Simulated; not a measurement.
# V_Ca (−1) in a 54-atom cell of CaI2 (P-3m1), part 3 of 3

One charge state (−1) of a vacancy in CaI2 (P-3m1), run in a cell of 54 host atoms with 1 Ca taken out.

Plane-wave PAW DFT, PBEsol and PBEsol with spin-orbit coupling; relaxation and single points of a defect supercell at fixed charge in a uniform background.

So far: Starting point; Relaxing the atoms, PBEsol; Single point on the relaxed structure.

## (4) Single point, PBEsol with spin-orbit coupling

Level of this step: plane-wave PAW DFT, PBEsol with spin-orbit coupling; single point of a supercell at fixed charge in a uniform background; PAW set soft_1.

Spin–orbit coupling can split band edges and defect states; the structure is kept. This run also reports how far each state near the gap is spread.

Contents of qm1_M1.soc/input.yaml:

```yaml
crystal:
  lattice:
    - [13.27952915, 8.0e-08, 0.0]
    - [-6.63976465, 11.50040955, 0.0]
    - [0.0, 0.0, 14.28858434]
  atoms:
    - { symbol: Ca, position: [0.000105, -0.000942, 4.0e-05] }
    - { symbol: I, position: [0.111748, 0.22176, 0.12273] }
    - { symbol: I, position: [0.222374, 0.111263, 0.37846], spin: 0.026, spin_axis: [0, 0, 1] }
    - { symbol: Ca, position: [-0.005077, -0.006011, 0.499836] }
    - { symbol: I, position: [0.112966, 0.221956, 0.620649], spin: 0.027, spin_axis: [0, 0, 1] }
    - { symbol: I, position: [0.222421, 0.110607, 0.876781] }
    - { symbol: Ca, position: [0.000515, 0.332928, -0.000251] }
    - { symbol: I, position: [0.111671, 0.55538, 0.122466] }
    - { symbol: I, position: [0.221644, 0.443673, 0.37523] }
    - { symbol: Ca, position: [0.000616, 0.332964, 0.499491] }
    - { symbol: I, position: [0.111399, 0.556146, 0.620818], spin: 0.024, spin_axis: [0, 0, 1] }
    - { symbol: I, position: [0.222579, 0.443813, 0.876744] }
    - { symbol: Ca, position: [8.0e-05, 0.666205, -0.000582] }
    - { symbol: I, position: [0.1118, 0.888277, 0.122658] }
    - { symbol: I, position: [0.222102, 0.776384, 0.378494], spin: 0.023, spin_axis: [0, 0, 1] }
    - { symbol: Ca, position: [-0.005594, 0.666255, 0.499199] }
    - { symbol: I, position: [0.11269, 0.888941, 0.62397] }
    - { symbol: I, position: [0.222652, 0.776998, 0.876492] }
    - { symbol: Ca, position: [0.333778, -0.000621, -0.000548] }
    - { symbol: I, position: [0.444759, 0.221288, 0.122547] }
    - { symbol: I, position: [0.557072, 0.11029, 0.378594], spin: 0.025, spin_axis: [0, 0, 1] }
    - { symbol: Ca, position: [0.333837, -0.000416, 0.499869] }
    - { symbol: I, position: [0.444506, 0.220909, 0.623874] }
    - { symbol: I, position: [0.556289, 0.110757, 0.876617] }
    - { symbol: Ca, position: [0.33421, 0.333141, -0.00024] }
    - { symbol: I, position: [0.444785, 0.555022, 0.122828] }
    - { symbol: I, position: [0.552564, 0.435636, 0.372283], spin: 0.126, spin_axis: [0, 0, 1] }
    - { symbol: Ca, position: [0.340329, 0.339244, 0.499155] }
    - { symbol: I, position: [0.438082, 0.552139, 0.625789], spin: 0.132, spin_axis: [0, 0, 1] }
    - { symbol: I, position: [0.556158, 0.444152, 0.876801] }
    - { symbol: Ca, position: [0.334235, 0.666165, -0.000322] }
    - { symbol: I, position: [0.444873, 0.888474, 0.122589] }
    - { symbol: I, position: [0.552783, 0.779569, 0.374523], spin: 0.134, spin_axis: [0, 0, 1] }
    - { symbol: Ca, position: [0.339226, 0.666262, 0.499887] }
    - { symbol: I, position: [0.444348, 0.889129, 0.624182] }
    - { symbol: I, position: [0.556158, 0.777093, 0.876779] }
    - { symbol: Ca, position: [0.667155, -0.000886, -0.000376] }
    - { symbol: I, position: [0.77805, 0.221547, 0.122594] }
    - { symbol: I, position: [0.889939, 0.111712, 0.375401] }
    - { symbol: Ca, position: [0.667261, -0.006656, 0.500002] }
    - { symbol: I, position: [0.777302, 0.221345, 0.620752], spin: 0.025, spin_axis: [0, 0, 1] }
    - { symbol: I, position: [0.889673, 0.110757, 0.876902] }
    - { symbol: Ca, position: [0.66712, 0.333174, -0.000283] }
    - { symbol: I, position: [0.778553, 0.555085, 0.122733] }
    - { symbol: I, position: [0.890002, 0.443239, 0.375094] }
    - { symbol: Ca, position: [0.667133, 0.338352, 0.499291] }
    - { symbol: I, position: [0.780648, 0.552252, 0.624625], spin: 0.136, spin_axis: [0, 0, 1] }
    - { symbol: I, position: [0.889313, 0.443762, 0.876531] }
    - { symbol: Ca, position: [0.667182, 0.666166, 0.000148] }
    - { symbol: I, position: [0.778171, 0.888516, 0.12297] }
    - { symbol: I, position: [0.895941, 0.781035, 0.373544], spin: 0.13, spin_axis: [0, 0, 1] }
    - { symbol: I, position: [0.782959, 0.896987, 0.627064], spin: 0.128, spin_axis: [0, 0, 1] }
    - { symbol: I, position: [0.889185, 0.777419, 0.876779] }
  host:
    repeats: [3, 3, 2]
    atoms:
      - { symbol: Ca, position: [0.0, 0.0, 0.0] }
      - { symbol: I, position: [0.333333, 0.666667, 0.24712] }
      - { symbol: I, position: [0.666667, 0.333333, 0.75288] }
total_charge: -1
basis:
  ecutwfc: 420
  xc_grid: 2
hamiltonian:
  xc: pbesol
  pseudopotentials: { kind: paw_fr, paw: { folder: soft_1 }, xc_functional: pbe }
kpoints:
  mp_grid: { grid: [1, 1, 1], shift: [0.25, 0.25, 0.25] }
magnetization:
  noncollinear: true
  spin_orbit: true
scf:
  occupations: { method: fermi_dirac, width: 0.01 }
  max_iter: 100
output:
  forces: true
  charged_corrections:
    epsilon: [3.92, 3.92, 3.49]
    static_epsilon: [6.75, 6.75, 4.08]
    defect_position: [0.666667, 0.666667, 0.5]
  eigenvalues: true
  eigenstates: { localisation: true }
  populations: true
  write_density: true
  write_potential: true
  volumetric_format: npy
checkpoint:
  write: "../qm1_M1.soc.run"
  compress: false
  write_wavefunctions: false
  write_every: 100000
```

Command:

```console
$ dft run input.yaml --threads 6 --pin off --max-ram 65945MiB --backend cuda --events-out ev --progress --plain --runs-dir out
```

Numbers of over 12 decimals in the logs are rounded to 6 here.

Log:

```text
[...]
the 1×1×1 k-point mesh is summed at [0.25, 0.25, 0.25], [0.75, 0.75, 0.75]: the typed shift and that of its reverses -k, which spinors need beside moments or a U
[...]
GPU FFT provider: cuFFT
GPU libraries: cuBLAS 13.8.2, cuFFT 12.4.0, cuSOLVER 12.3.4
Crystal: 53 atoms, lattice volume = 2182.153 Å³
Basis set: ecut = 420 eV, 42707 PW (Γ), exchange–correlation on 180×180×192 points (8 copies of the dense FFT grid, shifted against one another)
Bands: 940, of which v1, the nominal top of the filled ones, is band 783 counted from 1 (782 counted from 0)
Symmetry: 1 space group operations
[...]
k-points: 2
Projection manifold: j_resolved (fully-relativistic pseudo-atomic orbitals)
[...]
Starting moments: Σ|m| = 0.936 μB on 12 of 53 sites
[...]
GPU buffer pool allocated for 777600 grid points (all kernels)
[...]
atom  34  Ca    -0.01445132    -0.01510055     0.00904730
  [... 5 atoms left out ...]
  atom  40  Ca     0.01212910     0.01224245     0.01057024
  [... 6 atoms left out ...]
  atom  47  I     -0.00957079     0.00756932    -0.00532233
  [... 3 atoms left out ...]
  atom  51  I     -0.01380443    -0.00093345     0.02783810
  atom  52  I      0.00193834    -0.01400922    -0.03976391
  [... 1 atom left out ...]
  max |Σ_I F_I| component: 4.52e-5 eV/Å
[...]
--- Band table (eV) ---
[...]
--- Löwdin populations: 53 sites ---
  site symbol       q [e]
     0     Ca      8.4843
     1      I     17.5941
  [... 1 atom left out ...]
     3     Ca      8.4815
  [... 22 atoms left out ...]
    26      I     17.5572
    27     Ca      8.4813
    28      I     17.5531
  [... 3 atoms left out ...]
    32      I     17.5409
    33     Ca      8.4808
  [... 5 atoms left out ...]
    39     Ca      8.4807
  [... 6 atoms left out ...]
    46      I     17.5398
  [... 3 atoms left out ...]
    50      I     17.5536
    51      I     17.5565
  [... 1 atom left out ...]
  spilling = 0.007260 (of n_electrons = 783.000000)
[key lines of the parts left out:]
SCF converged after 55 iterations
Magnetization: |M| = 0.0051 μB,  M = (+0.0025, +0.0036, +0.0026) μB
Free energy (F): -298244.063020 eV
Fermi energy:    4.274397 eV
```

The job ended after 2.1 min (1 × NVIDIA H100 80GB HBM3 with 6 threads of AMD EPYC 7R13 (Zen 3), shared host; peak memory 13 GiB; 5.6 min of CPU time).

Under PBEsol with spin-orbit coupling at one point at (¼, ¼, ¼) the largest force component on this structure is 0.04 eV/Å.

Under PBEsol with spin-orbit coupling at one point at (¼, ¼, ¼), the highest filled state is spread over 11 of 53 atoms, and the lowest empty one, 3.11 eV above it, is spread over 20 of 53 atoms.

Valence density in the ab plane at fractional z = 0.500, through the centre, with atoms of Ca within 0.45 Å of it. It is the smooth field of the valence electrons, not physical close to the nuclei.

Ten steps, logarithmic in the rise over the least value, from '0' (0.0 e/Å³) to '9' (6.1 e/Å³), each cell a mean:
```
9741111114799852111113699973111112689
5311111113565321111113577521111112567
1111111111221111111111222111111111222
1111111111111111111111111111111111111
1111111111111111111111110000000111111
2332111111112332111111100000000111111
7763111111246775211110000000000111136
9963111112589985211000000000000111479
9731111113799863111000000000001113689
4211111113566421111000000000111112566
1111111111221111111000000001111111221
1111111111111111111000000011111111111
1111111111111111111111111111111111111
2332111111112343211111112343211111111
7764111111257885211111247886311111135
9973111112589985211112589985211111379
9741111113689852111113689862111112589
5311111113555311111112465421111112466
1111111111111111111111111111111111221
1111111111111111111111111111111111111
1111111111111111111111111111111111111
2221111111112332111111111222111111111
7753111111257775211111135775311111135
9963111112589984111111479986311111379
```
Columns run along a (13.3 Å), rows up along b (13.3 Å). Atoms in or near the plane, at fractional coordinates: Ca at (0.99, 0.99), Ca at (0.00, 0.33), Ca at (0.99, 0.67), Ca at (0.33, 0.00), Ca at (0.34, 0.34), Ca at (0.34, 0.67), Ca at (0.67, 0.99), Ca at (0.67, 0.34).

From the caveats of place-levels on the PBEsol with spin-orbit coupling run of this state at one point at (¼, ¼, ¼), each cut to its opening words:

- charge −1 (0 μB): how wide its charge is, is not read beside other atoms or cores, and a band state would take no correction
- charge −1 (0 μB): its alignment with the host at atomic sites is doubtful: the mean over the far sites moves by +0.1175 eV from their farther parts to their nearer, more than [...]
- charge −1 (0 μB): flagged: filled band counts differ across k points
- charge −1 (0 μB): flagged: seeded moment not kept

## (5) Results

```yaml
charge: −1
energy_gained_in_the_first_finished_relaxation_of_this_state_as_set_up: 0.28 eV, from the randomly displaced start
largest_displacement_from_the_ideal_sites_pbesol: 0.11 Å
atoms_nearest_to_the_centre_pbesol: I 3.16, I 3.17, I 3.18, I 3.20, I 3.21, I 3.22 Å
correction_by_place_levels_image_charge_and_alignment_pbesol_with_spin_orbit_coupling: 0.46 eV
states_at_the_filling_edge_pbesol_one_point_at: filled in part
largest_moment_in_an_atom_s_sphere_pbesol_one_point_at: 0.12 μB on I47, 3.2 Å from the centre; 1 other comes within a tenth of that
highest_filled_state_at_the_first_k_point_pbesol_with_spin_orbit_coupling_one_point_at: spread over 11 of 53 atoms
lowest_empty_state_at_the_first_k_point_pbesol_with_spin_orbit_coupling_one_point_at: 3.11 eV above it, spread over 20 of 53 atoms
```

**Reading.** At charge −1 the cell relaxes by 0.28 eV from its start (a figure that depends in part on that start) in its first finished relaxation; after the last one (PBEsol) atoms stand up to 0.11 Å from the ideal sites; at the first k-point (PBEsol with spin-orbit coupling, one point at (¼, ¼, ¼)) the highest filled state is spread over 11 of 53 atoms and the lowest empty one lies 3.11 eV above it. place-levels (PBEsol with spin-orbit coupling) holds charge −1 at 0 μB, and puts (0/−1) at 0.30 eV above the valence top, with a gap of 3.20 eV. The energy fell by 0.276 eV from the randomly displaced start; against the sites as typed, I52 ends farthest off, by 0.11 Å, once the mean shift is taken out. Under PBEsol at one point at (¼, ¼, ¼), some levels at the filling edge are filled in part, under a smearing of 0.01 eV. Fixed occupations did not converge here, and a width of 0.01 eV did. Keep in mind (PBEsol results): one k-point off the zone centre stands for the whole zone; PBEsol makes the gap too small and tends to spread out bound carriers; spin–orbit coupling, which can matter with heavy atoms, is left out.

[Logs are printed without paths, hosts, clocks, repeated set-up lines and the standing remarks that a program may print on its own settings, such as how far it seeks lower states.]

[Hosts, paths, dates, database ids (printed as entryN), source tags and the programs' standing remarks are cut or masked in the printed files.]

[A defect's name tells the site on which it was built; relaxed atoms can leave that site.]

[For some hosts the program warned that the k-mesh of the response run may be too coarse for force constants and the static dielectric constant; such warnings are not shown here.]
